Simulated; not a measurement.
## Cost against accuracy in the optics of Ag2O

Aim: to see which settings the spectrum of Ag2O depends on, and what each costs. The cell comes from an older database entry, whose edges can differ from later determinations, mostly by under a per cent.

Program: an electronic-structure code. Level of theory: DFT, PBE, plane-wave PAW, default files, scalar-relativistic, independent-particle optical response without local fields. Results are calculated unless marked as measured.

The database entry behind the starting cell is an old determination (1922), so it need not match the best structure at ambient conditions.

**1. The structure**

Symmetry: Pn-3m, No. 224, cubic system. The conventional cell has a = 4.718 Å, b = 4.718 Å, c = 4.718 Å, α = 90.00°, β = 90.00°, γ = 90.00°. Ag has 2 O at 2.04 Å nearest. Nearest to O lie 4 Ag at 2.04 Å. Farther neighbours and most contacts between anions are not listed.

**2. Spectrum**

The spectrum is a sum over vertical transitions between filled and empty bands at the fixed density, so many empty bands are needed.

File input.yaml:

```yaml
crystal:
  lattice:
    - [4.718, 0.0, 0.0]
    - [0.0, 4.718, 0.0]
    - [0.0, 0.0, 4.718]
  atoms:
    - { symbol: Ag, position: [0.75, 0.25, 0.75] }
    - { symbol: Ag, position: [0.75, 0.75, 0.25] }
    - { symbol: Ag, position: [0.25, 0.75, 0.75] }
    - { symbol: Ag, position: [0.25, 0.25, 0.25] }
    - { symbol: O, position: [0.5, 0.5, 0.5] }
    - { symbol: O, position: [0.0, 0.0, 0.0] }
kpoints:
  mp_grid: { grid: [5, 5, 5] }
scf:
  occupations: { method: fermi_dirac, width: 0.05 }
hamiltonian:
  xc: pbe
  pseudopotentials: { kind: paw }
output:
  optics:
    e_range: [0, 20]
    de: 0.05
    sigma: 0.1
    drude_damping: 0.03
    nscf_kmesh: { grid: [6, 6, 6] }
    bands: { spectra_wanted_up_to: 20 }
```

Started as:

```console
$ dft run input.yaml --threads 4 --pin off --max-ram 8192MiB --backend cpu --events-out ev --progress --plain --runs-dir out
```

Numbers of over 12 decimals in the logs are rounded to 6 here.

The program printed:

```text
[...]
Crystal: 6 atoms, lattice volume = 105.020 Å³
Basis set: ecut = 420 eV, 2103 PW (Γ)
Bands: 53, of which v1, the nominal top of the filled ones, is band 44 counted from 1 (43 counted from 0)
[...]
Space group: Pn-3m (ITA 224), of the structure as read, at distance tolerance 4.7e-5 Å
k-points: 10 of 125
[...]
preconditioner: auto → Resta (q_TF=auto, 2.649 Å⁻¹)  ε∞=8.0  [insulator: Δε(μ)=0.461 eV  Ē_g=10.229 eV  σ=0.050 eV  W_gap=0.73  n_scr=26 (ndim 8)  ℏωp=27.1 eV  f_vac=0.035  D(μ)=0.27/eV (n_scr^D=0)  ε∞_Penn≈8.0]
[...]
SCF 1 converged in 10 iterations: F = -31492.595787 eV  dr2 = 9.34e-13
[...]
SCF converged after 10 iterations
Free energy (F): -31492.595787 eV
[...]
Fermi energy:    11.051188 eV
[...]
(head of the table of spectra)
# intraband_term = drude
# n_periodic_directions = 3
# eps1_interband_at_0(xx yy zz xy xz yz) = 11.653953 11.653953 11.653953 -0.000000 0.000000 -0.000000
# eps1_interband_at_0_completed(xx yy zz) = 11.816442 11.816442 11.816442
# k_sum = mesh_cells
# eps2_relative_error = 0.0005
# drude_weight_relative_error = 0.0029
# eps1_interband_at_0_relative_error = 0.0241
# f_sum_interband_n_eff(xx yy zz) = 42.879032 42.879032 42.879032
# f_sum_interband_n_eff_momentum_only(xx yy zz) = 26.659955 26.659955 26.659955
# fermi_ev = 11.056423
# fermi_mp_grid = 6 6 6
# fermi_mp_shift = 0 0 0
# occupation_method = fermi_dirac
# smearing_width_ev = 5e-2
# drude_damping_ev = 3e-2
# drude_plasma_energy_squared_ev2(xx yy zz xy xz yz) = 0.169029 0.169029 0.169029 0.000000 0.000000 0.000000
# drude_plasma_energy_ev(xx yy zz) = 0.411131 0.411131 0.411131
# f_sum_intraband_n_eff(xx yy zz) = 0.012874 0.012874 0.012874
# f_sum_n_eff(xx yy zz) = 42.891907 42.891907 42.891907 of n_electrons = 88.000000
```

The job ended after 38 s (4 threads of Intel Xeon Platinum 8488C (Sapphire Rapids), shared host; peak memory 1.4 GiB; 2.4 min of CPU time).

Numbers from this step:

| Quantity | Value |
| --- | --- |
| main peak of the optical conductivity above 1 eV, first axis | 3.272 eV |
| Drude plasma energy, first axis | 0.4111 eV |
| bands summed | 101 |
| spectra valid up to | 32.93 eV |
| program's estimate of the k-sum error in Im epsilon | 0.05 % |
| electrons in the f-sum | 42.89 |

The Im ε, any direction has structure finer than the step of the table below, so its rows give means over 0.5 eV, whole bins alone (the curve runs from 0.3 to 20 eV). Peaks (eV: height): 3.25: 15.7, 4.30: 10.6.

Im ε, any direction against photon energy; means over each step:

| photon energy (eV) | Im ε, any direction |
| --- | --- |
| 1.0 | 0.0351 |
| 1.5 | 0.0666 |
| 2.0 | 0.805 |
| 2.5 | 3.14 |
| 3.0 | 9.96 |
| 3.5 | 12.1 |
| 4.0 | 8.42 |
| 4.5 | 8.06 |
| 5.0 | 5.08 |
| 5.5 | 4.85 |
| 6.0 | 3.85 |
| 6.5 | 3.40 |
| 7.0 | 3.47 |
| 7.5 | 2.87 |
| 8.0 | 2.39 |
| 8.5 | 1.99 |
| 9.0 | 1.84 |
| 9.5 | 1.82 |
| 10.0 | 1.75 |
| 10.5 | 1.52 |
| 11.0 | 1.61 |
| 11.5 | 1.64 |
| 12.0 | 1.50 |
| 12.5 | 1.30 |
| 13.0 | 1.27 |
| 13.5 | 1.19 |
| 14.0 | 1.11 |
| 14.5 | 1.12 |
| 15.0 | 1.26 |
| 15.5 | 1.43 |
| 16.0 | 1.40 |
| 16.5 | 1.26 |
| 17.0 | 1.34 |
| 17.5 | 1.31 |
| 18.0 | 1.23 |
| 18.5 | 1.01 |
| 19.0 | 0.816 |
| 19.5 | 0.754 |

**3. Functional LDA**

The cell stays as it is, so only the potential changes with the functional.

This step: DFT, LDA, plane-wave PAW, default files, scalar-relativistic, independent-particle optical response without local fields.

input.yaml: that of step 2 with these lines changed.

```diff
@@ -17,3 +17,3 @@
 hamiltonian:
-  xc: pbe
+  xc: lda
   pseudopotentials: { kind: paw }
```

The program printed:

```text
[...]
Crystal: 6 atoms, lattice volume = 105.020 Å³
Basis set: ecut = 420 eV, 2103 PW (Γ)
Bands: 53, of which v1, the nominal top of the filled ones, is band 44 counted from 1 (43 counted from 0)
[...]
k-points: 10 of 125
[...]
SCF 1 converged in 10 iterations: F = -30938.003637 eV  dr2 = 1.56e-12
[...]
SCF converged after 10 iterations
Free energy (F): -30938.003637 eV
[...]
Fermi energy:    10.623090 eV
[...]
(head of the table of spectra)
# intraband_term = drude
# n_periodic_directions = 3
[...]
# eps1_interband_at_0_completed(xx yy zz) = 13.015023 13.015023 13.015023
# k_sum = mesh_cells
# eps2_relative_error = 0.0005
# drude_weight_relative_error = 0.0032
# eps1_interband_at_0_relative_error = 0.0228
# f_sum_interband_n_eff(xx yy zz) = 43.695169 43.695169 43.695169
# f_sum_interband_n_eff_momentum_only(xx yy zz) = 27.215322 27.215322 27.215322
# fermi_ev = 10.623084
# fermi_mp_grid = 6 6 6
# fermi_mp_shift = 0 0 0
# occupation_method = fermi_dirac
# smearing_width_ev = 5e-2
# drude_damping_ev = 3e-2
[...]
# drude_plasma_energy_ev(xx yy zz) = 0.444575 0.444575 0.444575
# f_sum_intraband_n_eff(xx yy zz) = 0.015054 0.015054 0.015054
# f_sum_n_eff(xx yy zz) = 43.710223 43.710223 43.710223 of n_electrons = 88.000000
```

The job ended after 37 s (4 threads; peak memory 1.5 GiB).

Numbers from this step:

* main peak of the optical conductivity above 1 eV, first axis: 3.194 eV
* Drude plasma energy, first axis: 0.4446 eV
* bands summed: 102
* spectra valid up to: 32.99 eV
* electrons in the f-sum: 43.71

The Im ε has structure finer than the step of the table below, so its rows give means over 1 eV, whole bins alone (the curve runs from 0.3 to 20 eV). Peaks (eV: height): base run 3.2: 15.7, 4.3: 10.6; functional LDA 3.2: 16.0, 4.2: 10.9.

The runs together. Im ε against photon energy; means over each step:

| photon energy (eV) | base run | functional LDA |
| --- | --- | --- |
| 1 | 0.0460 | 0.0453 |
| 2 | 1.05 | 1.35 |
| 3 | 9.40 | 10.1 |
| 4 | 9.25 | 9.24 |
| 5 | 5.38 | 5.47 |
| 6 | 3.94 | 3.89 |
| 7 | 3.26 | 3.33 |
| 8 | 2.44 | 2.43 |
| 9 | 1.85 | 1.89 |
| 10 | 1.73 | 1.75 |
| 11 | 1.59 | 1.68 |
| 12 | 1.48 | 1.50 |
| 13 | 1.25 | 1.29 |
| 14 | 1.12 | 1.15 |
| 15 | 1.27 | 1.36 |
| 16 | 1.38 | 1.34 |
| 17 | 1.32 | 1.35 |
| 18 | 1.20 | 1.17 |
| 19 | 0.836 | 0.812 |

The conductivity's main peak above 1 eV goes from 3.27 to 3.19 eV and the Drude plasma energy along the first axis goes from 0.411 to 0.445 eV, at about the same cost.

**4. Spin-orbit coupling**

Does spin-orbit coupling matter here? It needs spinor wave functions, so it costs several times more.

This step: DFT, PBE, plane-wave PAW, default files, with spin-orbit coupling, independent-particle optical response without local fields.

input.yaml: that of step 3 with these lines changed.

```diff
@@ -17,4 +17,7 @@
 hamiltonian:
-  xc: lda
-  pseudopotentials: { kind: paw }
+  xc: pbe
+  pseudopotentials: { kind: paw_fr }
+magnetization:
+  noncollinear: true
+  spin_orbit: true
 output:
```

The program printed:

```text
[...]
Crystal: 6 atoms, lattice volume = 105.020 Å³
Basis set: ecut = 420 eV, 2103 PW (Γ)
Bands: 106, of which v1, the nominal top of the filled ones, is band 88 counted from 1 (87 counted from 0)
[...]
k-points: 10 of 125
[...]
SCF 1 converged in 13 iterations: F = -31501.998537 eV  dr2 = 5.11e-13
[...]
SCF converged after 13 iterations
Magnetization: |M| = 0.0000 μB,  M = (+0.0000, +0.0000, +0.0000) μB
[...]
Free energy (F): -31501.998537 eV
[...]
Fermi energy:    11.106190 eV
[...]
(head of the table of spectra)
# intraband_term = drude
# n_periodic_directions = 3
[...]
# eps1_interband_at_0_completed(xx yy zz) = 10.125628 10.125628 10.125628
# k_sum = mesh_cells
# eps2_relative_error = 0.0037
# drude_weight_relative_error = 0.0101
# eps1_interband_at_0_relative_error = 0.0197
# f_sum_interband_n_eff(xx yy zz) = 42.616908 42.616908 42.616908
# f_sum_interband_n_eff_momentum_only(xx yy zz) = 26.541753 26.541753 26.541753
# fermi_ev = 11.099291
# fermi_mp_grid = 6 6 6
# fermi_mp_shift = 0 0 0
# occupation_method = fermi_dirac
# smearing_width_ev = 5e-2
# drude_damping_ev = 3e-2
[...]
# drude_plasma_energy_ev(xx yy zz) = 0.477507 0.477507 0.477507
# f_sum_intraband_n_eff(xx yy zz) = 0.017367 0.017367 0.017367
# f_sum_n_eff(xx yy zz) = 42.634275 42.634275 42.634275 of n_electrons = 88.000000
```

The job ended after 6.3 min (4 threads; peak memory 2.9 GiB; 16 min of CPU time).

This step gave:

* main peak of the optical conductivity above 1 eV, first axis: 3.260 eV
* Drude plasma energy, first axis: 0.4775 eV
* bands summed: 201
* spectra valid up to: 32.73 eV
* program's estimate of the k-sum error in Im epsilon: 0.37 %
* electrons in the f-sum: 42.63

The Im ε has structure finer than the step of the table below, so its rows give means over 1 eV, whole bins alone (the curve runs from 0.3 to 20 eV). Peaks (eV: height): base run 3.2: 15.7, 4.3: 10.6; spin-orbit coupling 3.2: 15.1, 4.3: 10.5.

The runs together. The Im ε by photon energy; means over each step:

| photon energy (eV) | base run | spin-orbit coupling |
| --- | --- | --- |
| 1 | 0.0460 | 0.0686 |
| 2 | 1.05 | 1.10 |
| 3 | 9.40 | 9.53 |
| 4 | 9.25 | 9.19 |
| 5 | 5.38 | 5.37 |
| 6 | 3.94 | 3.93 |
| 7 | 3.26 | 3.25 |
| 8 | 2.44 | 2.44 |
| 9 | 1.85 | 1.85 |
| 10 | 1.73 | 1.73 |
| 11 | 1.59 | 1.61 |
| 12 | 1.48 | 1.48 |
| 13 | 1.25 | 1.25 |
| 14 | 1.12 | 1.13 |
| 15 | 1.27 | 1.28 |
| 16 | 1.38 | 1.37 |
| 17 | 1.32 | 1.31 |
| 18 | 1.20 | 1.19 |
| 19 | 0.836 | 0.847 |

The conductivity's main peak above 1 eV goes from 3.27 to 3.26 eV and the Drude plasma energy along the first axis goes from 0.411 to 0.478 eV, at 10 times the base run's time.

**5. Cost and result**

Times are for 4 threads of Intel Xeon Platinum 8488C (Sapphire Rapids), shared host. The series side by side:

| no. | run | Drude plasma energy, first axis (eV) | main peak of the optical conductivity above 1 eV, first axis (eV) | time | memory (GiB) |
| --- | --- | --- | --- | --- | --- |
| 1 | spectrum | 0.4111 | 3.272 | 38 s | 1.4 |
| 2 | functional LDA | 0.4446 | 3.194 | 37 s | 1.5 |
| 3 | spin-orbit coupling | 0.4775 | 3.260 | 6.3 min | 2.9 |

**6. What came out**

| Quantity | Value |
| --- | --- |
| main peak of the optical conductivity above 1 eV, first axis | 3.27 eV |
| Drude plasma energy, first axis | 0.411 eV |

The Drude plasma energy along the first axis moves most in “spin-orbit coupling” (+16 %) and “functional LDA” (+8 %). Along x the bare Drude plasma energy is 0.4 eV; Re ε first rises through zero at 0.15 eV, far lower, because interband transitions screen the carriers. Im ε is 3.6 there, so the loss peak at that energy is weak. Across the runs of step 5 the Drude plasma energy, first axis runs from 0.411 eV (spectrum) to 0.478 eV (spin-orbit coupling), while the wall time spans a factor of 10. In the base run ε includes the program's bounded estimate of what the bands above those summed add. The carriers' damping of 0.03 eV is typed, not computed; at 0.8 eV the carriers give 28 % of Im ε along the first axis; the rest comes from the sum over bands, which at low energy also holds close bands and the noise of the mesh. The run has no spin polarisation; magnetic order or correlation, untested here, could change the spectrum. The gap is so small that the smearing puts carriers across it; at a true gap they would be absent, and excitons are missing too. The Fermi-Dirac width of 0.05 eV acts as an electron temperature of 580 K in the carriers' term.

[Logs are printed without paths, hosts, clocks, repeated set-up lines and the standing remarks that a program may print on its own settings, such as how far it seeks lower states.]

[Hosts, paths, dates, database ids (printed as entryN), source tags and the programs' standing remarks are cut or masked in the printed files.]
